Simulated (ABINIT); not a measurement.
Two runs on TePb (Fm-3m).

```xyz
2
Lattice="0.0000 3.2310 3.2310 3.2310 0.0000 3.2310 3.2310 3.2310 0.0000" Properties=species:S:1:pos:R:3 pbc="T T T"
Te    3.2310    3.2310    3.2310
Pb    0.0000    0.0000    0.0000
```

The cell and positions come from the Crystallography Open Database and are kept as given unless a step says otherwise. Spin-orbit coupling is left out unless a run names it.

The first (ABINIT, G0W0 on PBE, norm-conserving files, 4×4×4 mesh, 176 bands, screening to 163.3 eV, Godby-Needs plasmon pole) moved the gap on the mesh from 0.74 eV to 0.89 eV.

What gap does the second give (ABINIT, QSGW on PBE, norm-conserving files, 4×4×4 mesh, 176 bands, screening to 163.3 eV, Godby-Needs plasmon pole, carried to self-consistency)?

0.99 eV, that is +0.09 eV from the first. Updating levels and orbitals weakens the screening, and without vertex terms the gap overshoots.

The 4×4×4 mesh is coarse for this cell, which bears on the long-range parts of exchange and screening.

Where an edge is built on 6p states of lead, bismuth or thallium, scalar-relativistic gaps usually stand too wide, by a few tenths to over one eV.

Measured cost of this study's runs, whether or not they are used above (ABINIT, PBE, TePb, 2 atoms, cutoff 39 Ha), all on 8 MPI ranks of AMD EPYC 9R45 (Zen 5), shared host:

| run | k-mesh | bands | screening cutoff | frequencies | runs | wall time |
| --- | --- | --- | --- | --- | --- | --- |
| SCF | 6×6×6 | – | – | – | 1 | 8 s |
| states at fixed density | 4×4×4 | 184 | – | – | 1 | 40 s |
| screening | 4×4×4 | 176 | 6 Ha | plasmon pole | 1 | 32 s |
| G0W0 self-energy | 4×4×4 | 176 | 6 Ha | plasmon pole | 1 | 12 s |
| QSGW self-energy, one cycle | 4×4×4 | 176 | 6 Ha | plasmon pole | 5 | 2.5 to 2.6 min each |
| screening, one cycle | 4×4×4 | 176 | 6 Ha | plasmon pole | 8 | 7.7 to 27 s each |

Each time is that of one step. Some steps read the files of earlier runs, which need not all be listed here.

[Paths, hosts, dates, memory and timing lines, banners, echoed tables and standing remarks are left out of the program output.]

[Logs are printed without paths, hosts, clocks, repeated set-up lines and the standing remarks that a program may print on its own settings, such as how far it seeks lower states.]

[Runs of the session that timed out or met a known fault of the program may be left out.]

[Hosts, paths, dates, database ids (printed as entryN), source tags and the programs' standing remarks are cut or masked in the printed files.]

[G0W0 gaps are taken among the corrected bands and points alone; a level outside them can change the order at an edge.]

[Where the unnamed code stands beside ABINIT at settings called matched, ABINIT's density can come from a denser mesh and the files from another edition; pairs whose starting gaps differed by over 0.03 eV were left out, so agreement reads better than it is.]
